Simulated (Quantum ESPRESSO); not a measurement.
# Cl K ELNES/XANES of RbCl (Pm-3m) from DFT

What does one-electron theory with a core hole give for the Cl K edge of RbCl (Pm-3m)?

Calculated with Quantum ESPRESSO 7.5; X-ray absorption near-edge structure, plane-wave PAW LDA, one-electron final states by a Lanczos continued fraction.

Report form: the programs' logs are mostly left out.

## Step 1: Set-up

The structure is cubic, space group Pm-3m (No. 221). Conventional cell: a = 3.740 Å, b = 3.740 Å, c = 3.740 Å, α = 90.00°, β = 90.00°, γ = 90.00°. Rb has 8 Cl at 3.24 Å nearest. Cl has 8 Rb at 3.24 Å nearest. Farther neighbours and most contacts between anions are not listed.

## Step 2: The field without a hole

A plain self-consistent run shows whether there is a gap, which decides the set-up of the core-hole run.

The PAW data sets are made with ld1.x, with reconstruction data.

Contents of scf.in:

```
&control
   calculation='scf', prefix='x', pseudo_dir='../pp', outdir='tmp', tprnfor=.true.
/
&system
   ibrav=0, nat=2, ntyp=2, nbnd=12
   ecutwfc=51, ecutrho=290
   occupations='smearing', smearing='mv', degauss=0.015
/
&electrons
   conv_thr=2.0e-08, electron_maxstep=120
   mixing_beta=0.5
/
ATOMIC_SPECIES
Rb 1.0 Rb.lda-spn-kjpaw.UPF
Cl3 1.0 Cl.lda-nl-kjpaw.UPF
CELL_PARAMETERS angstrom
  3.74000000 0.00000000 0.00000000
  0.00000000 3.74000000 0.00000000
  0.00000000 0.00000000 3.74000000
ATOMIC_POSITIONS crystal
Rb   0.00000000 0.00000000 0.00000000
Cl3  0.50000000 0.50000000 0.50000000
K_POINTS automatic
7 7 7 0 0 0
```

Run with:

```sh
$ OMP_NUM_THREADS=1 mpirun --oversubscribe --bind-to none -np 4 pw.x -nk 4 -in scf.in > scf.out
```

It took 2.5 s on 4 MPI ranks of AMD EPYC 9R45, shared host; peak memory 0.09 GiB; 9.2 s of CPU time.

Absorbing atoms carry a label of their own (element plus a letter or digit), as the spectrum program needs them as separate species.

The mesh shows a gap of 5.33 eV, so the hole is first treated in a charged cell, without the excited electron.

## Step 3: Spectrum without a core hole, Cl atom 2

Without a hole the spectrum is the empty density of states of the right symmetry on the absorber, weighted by matrix elements. It needs only the small cell and serves as the baseline.

The absorber has 8 Rb at 3.24 Å (cubic, site symmetry m-3m).

Contents of xspectra.in:

```
&input_xspectra
   calculation='xanes_dipole', edge='K'
   prefix='x', outdir='tmp', xiabs=2, xe0=6.408
   xonly_plot=.false., x_save_file='xanes.sav'
   xniter=3000, xcheck_conv=20, xerror=0.005
   xcoordcrys=.false., xepsilon(1)=1, xepsilon(2)=0, xepsilon(3)=0
/
&plot
   xnepoint=413, xemin=-10, xemax=45, terminator=.true., cut_occ_states=.true.
   xgamma=0.4
/
&pseudos
   filecore='../Cl.wfc'
/
&cut_occ
   cut_desmooth=0.1, cut_stepl=0.05, cut_stepu=0.05, cut_ierror=1e-5
/
6 6 6 0 0 0
```

Run with:

```sh
$ OMP_NUM_THREADS=1 mpirun --oversubscribe --bind-to none -np 4 xspectra.x -nk 4 -in xspectra.in > xspectra.out
```

The job ended after 6.5 s (4 MPI ranks; peak memory 0.08 GiB; 25 s of CPU time).

The Cl K spectrum, Cl atom 2, no core hole (energy from the lowest empty level; intensity scaled to a mean of 1 over the first 20 eV; the points at xe0, where the cut of filled states can leave a spike, are interpolated):

| E (eV) | intensity |
| --- | --- |
| -2.0 | 0.04 |
| -1.4 | 0.05 |
| -0.8 | 0.07 |
| -0.2 | 0.10 |
| 0.4 | 0.16 |
| 1.0 | 0.34 |
| 1.6 | 0.62 |
| 2.2 | 0.91 |
| 2.8 | 1.03 |
| 3.4 | 1.18 |
| 4.0 | 1.42 |
| 4.6 | 2.18 |
| 5.2 | 2.55 |
| 5.8 | 1.99 |
| 6.4 | 1.37 |
| 7.0 | 1.00 |
| 7.6 | 0.68 |
| 8.2 | 0.53 |
| 8.8 | 0.58 |
| 9.4 | 0.84 |
| 10.0 | 0.95 |
| 10.6 | 0.61 |
| 11.2 | 0.65 |
| 11.8 | 0.78 |
| 12.4 | 0.81 |
| 13.0 | 0.72 |
| 13.6 | 0.58 |
| 14.2 | 0.83 |
| 14.8 | 0.93 |
| 15.4 | 1.02 |
| 16.0 | 0.95 |
| 16.6 | 0.93 |
| 17.2 | 0.97 |
| 17.8 | 1.03 |
| 18.4 | 1.45 |
| 19.0 | 1.31 |
| 19.6 | 1.31 |
| 20.2 | 1.12 |
| 20.8 | 0.87 |
| 21.4 | 0.80 |
| 22.0 | 0.93 |
| 22.6 | 0.99 |
| 23.2 | 0.80 |
| 23.8 | 0.60 |
| 24.4 | 0.94 |
| 25.0 | 0.87 |
| 25.6 | 1.02 |
| 26.2 | 1.34 |
| 26.8 | 1.20 |
| 27.4 | 0.88 |
| 28.0 | 0.87 |
| 28.6 | 0.85 |
| 29.2 | 0.92 |
| 29.8 | 0.92 |
| 30.4 | 0.95 |
| 31.0 | 0.93 |
| 31.6 | 1.04 |

Main maxima below 24 eV (height): 5.0 eV (2.59), 9.8 eV (1.00), 12.3 eV (0.82), 15.6 eV (1.07), 18.4 eV (1.46) and 22.8 eV (1.07). A K edge sees empty p states on the absorber.

## Step 4: Another broadening

The final state's lifetime shortens with energy, so measured features broaden above the edge; the saved Lanczos coefficients are redrawn with a width that grows.

Contents of xspectra_plot.in:

```
&input_xspectra
   calculation='xanes_dipole', edge='K'
   prefix='x', outdir='tmp', xiabs=2, xe0=6.408
   xonly_plot=.true., x_save_file='xanes.sav'
   xniter=3000, xcheck_conv=20, xerror=0.005
   xcoordcrys=.false., xepsilon(1)=1, xepsilon(2)=0, xepsilon(3)=0
/
&plot
   xnepoint=413, xemin=-10, xemax=45, terminator=.true., cut_occ_states=.true.
   gamma_mode='variable', gamma_energy(1)=4, gamma_energy(2)=25, gamma_value(1)=0.32, gamma_value(2)=2.5
/
&pseudos
   filecore='../Cl.wfc'
/
&cut_occ
   cut_desmooth=0.1, cut_stepl=0.05, cut_stepu=0.05, cut_ierror=1e-5
/
6 6 6 0 0 0
```

Run with:

```sh
$ OMP_NUM_THREADS=1 xspectra.x -in xspectra_plot.in > xspectra_plot.out
```

Run time: 1.8 s. Hardware: 1 MPI rank; peak memory 0.05 GiB.

With a Lorentzian half width 0.32 eV up to 4 eV, rising linearly to 2.5 eV at 25 eV (counted from xe0, 2.7 eV below the zero used here), the maxima are 5.1 eV (2.22), 9.8 eV (0.83) and 18.7 eV (1.07).

## Step 5: Supercell without a hole, the energy reference

The photon energy needs a difference of total energies, so the cell and mesh of the coming hole run are first run without a hole.

Contents of scf.in:

```
&control
   calculation='scf', prefix='x', pseudo_dir='../pp', outdir='tmp', tprnfor=.true.
/
&system
   ibrav=0, nat=8, ntyp=2, nbnd=36
   ecutwfc=51, ecutrho=290
   occupations='fixed'
/
&electrons
   conv_thr=8.0e-08, electron_maxstep=120
   mixing_beta=0.5
/
ATOMIC_SPECIES
Rb 1.0 Rb.lda-spn-kjpaw.UPF
Cl 1.0 Cl.lda-nl-kjpaw.UPF
CELL_PARAMETERS angstrom
  3.74000000 3.74000000 3.74000000
  -3.74000000 3.74000000 -3.74000000
  -3.74000000 -3.74000000 3.74000000
ATOMIC_POSITIONS crystal
Rb   0.00000000 0.00000000 0.00000000
Rb   0.00000000 0.50000000 0.50000000
Rb   0.50000000 0.00000000 0.50000000
Rb   0.50000000 0.50000000 0.00000000
Cl   0.50000000 0.00000000 0.00000000
Cl   0.50000000 0.50000000 0.50000000
Cl   0.00000000 0.00000000 0.50000000
Cl   0.00000000 0.50000000 0.00000000
K_POINTS automatic
4 4 4 0 0 0
```

Run with:

```sh
$ OMP_NUM_THREADS=1 mpirun --oversubscribe --bind-to none -np 4 pw.x -nk 4 -in scf.in > scf.out
```

The job ended after 8.3 s (4 MPI ranks; peak memory 0.25 GiB).

Reference energy: -374213.744 eV with the cores included.

## Step 6: The atom with a core hole

The final state has one core electron fewer, so a PAW data set is made for an atom with that hole.

Contents of Cl.lda-nl-kjpaw-1sch.ld1.in:

```
&input
   title='Cl', zed=17., rel=1, iswitch=3, dft='PZ',
   config='1s1 2s2 2p6 3s2 3p6 3d-1'
/
&inputp
   file_pseudopw='Cl.lda-nl-kjpaw-1sch.UPF', author='',
   lpaw=.true.,
   pseudotype=3,
   lloc=2,
   which_augfun='PSQ',
   rmatch_augfun_nc=.true.,
   nlcc=.true.,
   new_core_ps=.true.,
   rcore=1.3,
   tm=.true.,
   zval=8,
   lgipaw_reconstruction=.true., use_paw_as_gipaw=.true.
/
5
3S  1  0  2.00  0.00  1.20  1.30  0.0
3S  1  0  0.00  6.20  1.20  1.30  0.0
3P  2  1  6.00  0.00  1.30  1.60  0.0
3P  2  1  0.00  3.20  1.30  1.60  0.0
3D  3  2  0.00  1.50  1.10  1.10  0.0
```

Run with:

```sh
$ ld1.x < Cl.lda-nl-kjpaw-1sch.ld1.in > Cl.lda-nl-kjpaw-1sch.ld1.out
```

Elapsed: 0.78 s, on 1 MPI rank; peak memory 0.12 GiB.

Removing the core electron and adding it to the valence shell costs the free atom 2820.4 eV.

## Step 7: Supercell with FCH, Cl atom 2

The holes are 6.5 Å apart. The excited electron is left out and a uniform background balances the charge.

scf.in, as its differences from that of step 5:

```diff
@@ -4,5 +4,6 @@
 &system
-   ibrav=0, nat=8, ntyp=2, nbnd=36
+   ibrav=0, nat=8, ntyp=3, nbnd=36
    ecutwfc=51, ecutrho=290
    occupations='fixed'
+   tot_charge=1
 /
@@ -14,2 +15,3 @@
 Rb 1.0 Rb.lda-spn-kjpaw.UPF
+Cl0 1.0 Cl.lda-nl-kjpaw-1sch.UPF
 Cl 1.0 Cl.lda-nl-kjpaw.UPF
@@ -24,3 +26,3 @@
 Rb   0.50000000 0.50000000 0.00000000
-Cl   0.50000000 0.00000000 0.00000000
+Cl0  0.50000000 0.00000000 0.00000000
 Cl   0.50000000 0.50000000 0.50000000
```

Run with:

```sh
$ OMP_NUM_THREADS=1 mpirun --oversubscribe --bind-to none -np 4 pw.x -nk 4 -in scf.in > scf.out
```

Wall time 8.4 s (4 MPI ranks); peak memory 0.25 GiB.

Energy with the hole: -371394.894 eV, cores included.

## Step 8: Spectrum with FCH, Cl atom 2

The Lanczos recursion gives the spectrum without computing empty bands; each polarisation needs a run of its own on the full k mesh. xe0 is set between filled and empty states, and states below it are cut. The file of filecore holds the core orbital, taken from the hole-free data set.

xspectra.in, as its differences from that of step 3:

```diff
@@ -2,3 +2,3 @@
    calculation='xanes_dipole', edge='K'
-   prefix='x', outdir='tmp', xiabs=2, xe0=6.408
+   prefix='x', outdir='tmp', xiabs=2, xe0=6.4791
    xonly_plot=.false., x_save_file='xanes.sav'
@@ -17,2 +17,2 @@
 /
-6 6 6 0 0 0
+4 4 4 0 0 0
```

Run with:

```sh
$ OMP_NUM_THREADS=1 mpirun --oversubscribe --bind-to none -np 4 xspectra.x -nk 4 -in xspectra.in > xspectra.out
```

It took 23 s on 4 MPI ranks; peak memory 0.19 GiB.

The Cl K spectrum, Cl atom 2, full core hole (charged cell) (energy from the lowest empty level; intensity scaled to a mean of 1 over the first 20 eV; the points at xe0, where the cut of filled states can leave a spike, are interpolated):

| E (eV) | intensity |
| --- | --- |
| -2.0 | 0.05 |
| -1.0 | 0.07 |
| 0.0 | 0.13 |
| 1.0 | 0.35 |
| 2.0 | 1.11 |
| 3.0 | 1.58 |
| 4.0 | 1.63 |
| 5.0 | 1.85 |
| 6.0 | 1.61 |
| 7.0 | 0.80 |
| 8.0 | 0.43 |
| 9.0 | 0.65 |
| 10.0 | 0.82 |
| 11.0 | 0.45 |
| 12.0 | 0.67 |
| 13.0 | 0.83 |
| 14.0 | 0.81 |
| 15.0 | 0.98 |
| 16.0 | 0.99 |
| 17.0 | 0.99 |
| 18.0 | 1.59 |
| 19.0 | 1.34 |
| 20.0 | 1.04 |
| 21.0 | 1.02 |
| 22.0 | 0.56 |
| 23.0 | 0.73 |
| 24.0 | 1.04 |
| 25.0 | 1.25 |
| 26.0 | 1.11 |
| 27.0 | 1.02 |
| 28.0 | 0.87 |
| 29.0 | 0.81 |
| 30.0 | 1.08 |
| 31.0 | 0.72 |
| 32.0 | 0.89 |

Main maxima below 24 eV (height): 3.2 eV (1.60), 4.8 eV (1.89), 15.3 eV (1.00), 16.2 eV (1.07), 18.4 eV (1.71) and 20.2 eV (1.11). 

The hole costs E(hole) − E(ground) = 2818.85 eV, and the lowest empty level of the hole cell lies at 8.67 eV, which puts the zero at 2827.52 eV. One term is added: -17.80 eV, since the hole is spin-paired here and a spin-polarised one costs that much less in the free atom (computed apart). The photon energy is then 2809.72 eV. The functional and the charged cell's background leave an error in such absolute values: in the free atom LDA prices this hole 9.7 eV below PBE (computed apart), and PBE is itself good to a few eV.

## Step 9: Another broadening

xspectra_plot.in, as its differences from that of step 4:

```diff
@@ -2,3 +2,3 @@
    calculation='xanes_dipole', edge='K'
-   prefix='x', outdir='tmp', xiabs=2, xe0=6.408
+   prefix='x', outdir='tmp', xiabs=2, xe0=6.4791
    xonly_plot=.true., x_save_file='xanes.sav'
@@ -17,2 +17,2 @@
 /
-6 6 6 0 0 0
+4 4 4 0 0 0
```

Run with:

```sh
$ OMP_NUM_THREADS=1 xspectra.x -in xspectra_plot.in > xspectra_plot.out
```

Wall time 1 s (1 MPI rank); peak memory 0.05 GiB.

With a Lorentzian half width 0.32 eV up to 4 eV, rising linearly to 2.5 eV at 25 eV (counted from xe0, 2.2 eV below the zero used here), the maxima are 3.0 eV (1.61), 4.8 eV (1.78), 9.7 eV (0.76) and 18.2 eV (1.16).

## Step 10: Spectrum with FCH, other settings, Cl atom 2

This attempt departs from the first core-hole run: k mesh from sound to 1×1×1.

xspectra.in, as its differences from that of step 8:

```diff
@@ -17,2 +17,2 @@
 /
-4 4 4 0 0 0
+1 1 1 0 0 0
```

Run with:

```sh
$ OMP_NUM_THREADS=1 mpirun --oversubscribe --bind-to none -np 4 xspectra.x -in xspectra.in > xspectra.out
```

Elapsed: 2.1 s, on 4 MPI ranks; peak memory 0.15 GiB.

The run finished. A setting was moved off its sound value on purpose, so it serves as a test and not as the result.

The fault put into the input: the spectrum is summed over the zone centre alone.

Against the first run the r.m.s. difference is 137 %. Another feature, at 7.2 eV (8.03), becomes the highest below 16 eV; the one at 4.8 eV is gone.

| E (eV) | first run | this run |
| --- | --- | --- |
| -2.0 | 0.05 | 0.02 |
| -0.5 | 0.09 | 0.03 |
| 1.0 | 0.35 | 0.05 |
| 2.5 | 1.31 | 0.07 |
| 4.0 | 1.63 | 0.15 |
| 5.5 | 1.70 | 0.50 |
| 7.0 | 0.80 | 7.45 |
| 8.5 | 0.53 | 0.69 |
| 10.0 | 0.82 | 0.33 |
| 11.5 | 0.50 | 1.99 |
| 13.0 | 0.83 | 1.02 |
| 14.5 | 0.92 | 0.20 |
| 16.0 | 0.99 | 0.20 |
| 17.5 | 1.40 | 0.85 |
| 19.0 | 1.34 | 1.24 |
| 20.5 | 1.05 | 0.19 |
| 22.0 | 0.56 | 0.11 |
| 23.5 | 0.83 | 0.13 |
| 25.0 | 1.25 | 0.45 |
| 26.5 | 1.29 | 1.43 |
| 28.0 | 0.87 | 0.24 |
| 29.5 | 1.12 | 0.33 |
| 31.0 | 0.72 | 2.68 |

## Step 11: Supercell with XCH, Cl atom 2

The holes are 6.5 Å apart. The excited electron is kept in the cell, where it fills the lowest empty states and screens the hole.

Changed against the first core-hole run: core hole to XCH.

scf.in, as its differences from that of step 7:

```diff
@@ -4,6 +4,5 @@
 &system
-   ibrav=0, nat=8, ntyp=3, nbnd=36
+   ibrav=0, nat=8, ntyp=3, nbnd=40
    ecutwfc=51, ecutrho=290
-   occupations='fixed'
-   tot_charge=1
+   occupations='smearing', smearing='gaussian', degauss=0.003
 /
```

Run with:

```sh
$ OMP_NUM_THREADS=1 mpirun --oversubscribe --bind-to none -np 4 pw.x -nk 4 -in scf.in > scf.out
```

Run time: 9.5 s. Hardware: 4 MPI ranks; peak memory 0.26 GiB.

Energy with the hole: -371385.240 eV, cores included.

## Step 12: Spectrum with XCH, Cl atom 2

Changed against the first core-hole run: core hole to XCH.

xspectra.in, as its differences from that of step 10:

```diff
@@ -2,3 +2,3 @@
    calculation='xanes_dipole', edge='K'
-   prefix='x', outdir='tmp', xiabs=2, xe0=6.4791
+   prefix='x', outdir='tmp', xiabs=2, xe0=6.3251
    xonly_plot=.false., x_save_file='xanes.sav'
@@ -17,2 +17,2 @@
 /
-1 1 1 0 0 0
+4 4 4 0 0 0
```

Run with:

```sh
$ OMP_NUM_THREADS=1 mpirun --oversubscribe --bind-to none -np 4 xspectra.x -nk 4 -in xspectra.in > xspectra.out
```

Run time: 24 s. Hardware: 4 MPI ranks; peak memory 0.19 GiB; 95 s of CPU time.

| E (eV) | first run | this run |
| --- | --- | --- |
| -2.0 | 0.05 | 0.05 |
| -1.0 | 0.07 | 0.07 |
| 0.0 | 0.13 | 0.13 |
| 1.0 | 0.35 | 0.36 |
| 2.0 | 1.11 | 1.10 |
| 3.0 | 1.58 | 1.55 |
| 4.0 | 1.63 | 1.67 |
| 5.0 | 1.85 | 1.94 |
| 6.0 | 1.61 | 1.60 |
| 7.0 | 0.80 | 0.82 |
| 8.0 | 0.43 | 0.42 |
| 9.0 | 0.65 | 0.64 |
| 10.0 | 0.82 | 0.89 |
| 11.0 | 0.45 | 0.49 |
| 12.0 | 0.67 | 0.65 |
| 13.0 | 0.83 | 0.80 |
| 14.0 | 0.81 | 0.81 |
| 15.0 | 0.98 | 0.98 |
| 16.0 | 0.99 | 0.94 |
| 17.0 | 0.99 | 0.98 |
| 18.0 | 1.59 | 1.53 |
| 19.0 | 1.34 | 1.34 |
| 20.0 | 1.04 | 1.07 |
| 21.0 | 1.02 | 1.06 |
| 22.0 | 0.56 | 0.55 |
| 23.0 | 0.73 | 0.75 |
| 24.0 | 1.04 | 1.00 |
| 25.0 | 1.25 | 1.28 |
| 26.0 | 1.11 | 1.12 |
| 27.0 | 1.02 | 1.04 |
| 28.0 | 0.87 | 0.87 |
| 29.0 | 0.81 | 0.84 |
| 30.0 | 1.08 | 1.09 |
| 31.0 | 0.72 | 0.75 |
| 32.0 | 0.89 | 0.86 |

The scaled spectrum changes by 3 % r.m.s. The highest intensity below 16 eV goes from 4.8 eV (1.89) to 4.9 eV (1.95).

The photon energy of the zero moves by +0.98 eV.

## Step 13: Cell without a hole, the energy reference

The cell and mesh change for the next run, so it gets a reference energy of its own.

Contents of scf.in:

```
&control
   calculation='scf', prefix='x', pseudo_dir='../pp', outdir='tmp', tprnfor=.true.
/
&system
   ibrav=0, nat=2, ntyp=2, nbnd=12
   ecutwfc=51, ecutrho=290
   occupations='fixed'
/
&electrons
   conv_thr=2.0e-08, electron_maxstep=120
   mixing_beta=0.5
/
ATOMIC_SPECIES
Rb 1.0 Rb.lda-spn-kjpaw.UPF
Cl 1.0 Cl.lda-nl-kjpaw.UPF
CELL_PARAMETERS angstrom
  3.74000000 0.00000000 0.00000000
  0.00000000 3.74000000 0.00000000
  0.00000000 0.00000000 3.74000000
ATOMIC_POSITIONS crystal
Rb   0.00000000 0.00000000 0.00000000
Cl   0.50000000 0.50000000 0.50000000
K_POINTS automatic
5 5 5 0 0 0
```

Run with:

```sh
$ OMP_NUM_THREADS=1 mpirun --oversubscribe --bind-to none -np 4 pw.x -nk 4 -in scf.in > scf.out
```

Wall time 2.3 s (4 MPI ranks); peak memory 0.09 GiB.

## Step 14: Cell with FCH, Cl atom 2

A smaller cell brings the holes closer; here they are 3.7 Å apart.

Changed against the first core-hole run: supercell atoms from 8 to 2.

scf.in, as its differences from that of step 13:

```diff
@@ -7,2 +7,3 @@
    occupations='fixed'
+   tot_charge=1
 /
@@ -14,3 +15,3 @@
 Rb 1.0 Rb.lda-spn-kjpaw.UPF
-Cl 1.0 Cl.lda-nl-kjpaw.UPF
+Cl0 1.0 Cl.lda-nl-kjpaw-1sch.UPF
 CELL_PARAMETERS angstrom
@@ -21,3 +22,3 @@
 Rb   0.00000000 0.00000000 0.00000000
-Cl   0.50000000 0.50000000 0.50000000
+Cl0  0.50000000 0.50000000 0.50000000
 K_POINTS automatic
```

The job ended after 2.3 s (4 MPI ranks; peak memory 0.09 GiB).

## Step 15: Spectrum with FCH, Cl atom 2

Changed against the first core-hole run: supercell atoms from 8 to 2.

xspectra.in, as its differences from that of step 12:

```diff
@@ -2,3 +2,3 @@
    calculation='xanes_dipole', edge='K'
-   prefix='x', outdir='tmp', xiabs=2, xe0=6.3251
+   prefix='x', outdir='tmp', xiabs=2, xe0=4.6235
    xonly_plot=.false., x_save_file='xanes.sav'
@@ -17,2 +17,2 @@
 /
-4 4 4 0 0 0
+6 6 6 0 0 0
```

Run with:

```sh
$ OMP_NUM_THREADS=1 mpirun --oversubscribe --bind-to none -np 4 xspectra.x -nk 4 -in xspectra.in > xspectra.out
```

The job ended after 6.3 s (4 MPI ranks; peak memory 0.08 GiB; 24 s of CPU time).

These settings depart from the first run's and aren't meant as converged.

Against the first run the r.m.s. difference is 18 %. The highest intensity below 16 eV goes from 4.8 eV (1.89) to 5.2 eV (2.21).

| E (eV) | first run | this run |
| --- | --- | --- |
| -2.0 | 0.05 | 0.04 |
| -0.5 | 0.09 | 0.08 |
| 1.0 | 0.35 | 0.28 |
| 2.5 | 1.31 | 1.17 |
| 4.0 | 1.63 | 1.51 |
| 5.5 | 1.70 | 2.09 |
| 7.0 | 0.80 | 0.84 |
| 8.5 | 0.53 | 0.50 |
| 10.0 | 0.82 | 0.89 |
| 11.5 | 0.50 | 0.80 |
| 13.0 | 0.83 | 0.68 |
| 14.5 | 0.92 | 0.87 |
| 16.0 | 0.99 | 0.97 |
| 17.5 | 1.40 | 1.39 |
| 19.0 | 1.34 | 1.20 |
| 20.5 | 1.05 | 1.27 |
| 22.0 | 0.56 | 0.78 |
| 23.5 | 0.83 | 0.93 |
| 25.0 | 1.25 | 1.28 |
| 26.5 | 1.29 | 1.25 |
| 28.0 | 0.87 | 0.75 |
| 29.5 | 1.12 | 1.09 |
| 31.0 | 0.72 | 0.82 |

## Step 16: What the core hole does

Both curves are counted from their own zero, so only the shift of weight within the empty states shows.

| E (eV) | no hole | FCH |
| --- | --- | --- |
| -2.0 | 0.04 | 0.05 |
| -1.0 | 0.06 | 0.07 |
| 0.0 | 0.11 | 0.13 |
| 1.0 | 0.34 | 0.35 |
| 2.0 | 0.82 | 1.11 |
| 3.0 | 1.05 | 1.58 |
| 4.0 | 1.42 | 1.63 |
| 5.0 | 2.58 | 1.85 |
| 6.0 | 1.71 | 1.61 |
| 7.0 | 1.00 | 0.80 |
| 8.0 | 0.55 | 0.43 |
| 9.0 | 0.62 | 0.65 |
| 10.0 | 0.95 | 0.82 |
| 11.0 | 0.60 | 0.45 |
| 12.0 | 0.81 | 0.67 |
| 13.0 | 0.72 | 0.83 |
| 14.0 | 0.71 | 0.81 |
| 15.0 | 0.92 | 0.98 |
| 16.0 | 0.95 | 0.99 |
| 17.0 | 0.93 | 0.99 |
| 18.0 | 1.20 | 1.59 |
| 19.0 | 1.31 | 1.34 |
| 20.0 | 1.13 | 1.04 |
| 21.0 | 0.82 | 1.02 |
| 22.0 | 0.93 | 0.56 |
| 23.0 | 0.98 | 0.73 |
| 24.0 | 0.68 | 1.04 |
| 25.0 | 0.87 | 1.25 |
| 26.0 | 1.32 | 1.11 |
| 27.0 | 1.12 | 1.02 |
| 28.0 | 0.87 | 0.87 |
| 29.0 | 0.92 | 0.81 |
| 30.0 | 0.95 | 1.08 |
| 31.0 | 0.93 | 0.72 |
| 32.0 | 0.95 | 0.89 |

With each curve scaled to its own mean, the area from −2 to 6 eV with the hole is 7.4 against 7.4, and the centre of weight from −1 to 20 eV moves by +0.2 eV (first and strongest maxima below 20 eV: 5.0 eV (2.59), 15.6 eV (1.07) and 18.4 eV (1.46) without the hole, 3.2 eV (1.60), 4.8 eV (1.89) and 18.4 eV (1.71) with it); the shape changes all the same, by 23 % r.m.s.

## Step 17: Summary of results

```json
{
 "absorber and edge": "Cl K, atom 2 of the ground-state input (counted from 1)",
 "surroundings": "8 Rb at 3.24 Å (cubic, site symmetry m-3m)",
 "highest intensity below 16 eV": "4.8 eV above the zero, height 1.89",
 "photon energy of the zero, with the added terms": "2809.7 eV (raw 2827.5 eV; LDA puts this hole about 10 eV below PBE, itself good to a few eV)"
}
```

In words: The Cl K edge of atom 2, with 8 Rb at 3.24 Å (cubic, site symmetry m-3m), has its highest intensity of the first 16 eV at 4.8 eV above the zero, near 2814 eV in photon energy (LDA puts this hole about 10 eV below PBE, itself good to a few eV), 1.9 times the mean level of the first 20 eV (Lorentzian half width 0.4 eV). With each curve scaled to its own mean, the area from −2 to 6 eV with the hole is 7.4 against 7.4, and the centre of weight from −1 to 20 eV moves by +0.2 eV (first and strongest maxima below 20 eV: 5.0 eV (2.59), 15.6 eV (1.07) and 18.4 eV (1.46) without the hole, 3.2 eV (1.60), 4.8 eV (1.89) and 18.4 eV (1.71) with it); the shape changes all the same, by 23 % r.m.s. Changing the core hole to XCH alters the shape by 3 % r.m.s., so the result is insensitive to this choice. A cell with holes 3.7 Å apart changes the curve by 18 % r.m.s. (17 % after the best shift). Lifetime broadening is put in by hand, and intensities beyond about 20 eV depend on it and on the partial waves; weight that the partial waves miss at high energy is lost. The structure is a published determination, not relaxed.

[Logs are printed without paths, hosts, clocks, repeated set-up lines and the standing remarks that a program may print on its own settings, such as how far it seeks lower states.]

[Hosts, paths, dates, database ids (printed as entryN), source tags and the programs' standing remarks are cut or masked in the printed files.]

[Lists of maxima count a maximum above −3 eV only where it reaches 4 % of the highest in the window and stands out from its surroundings by 2 % of it (1.5 % where it reaches 55 %); shoulders and weaker maxima are passed over, and of the rest the first, up to two pre-edge ones and the few strongest are named.]
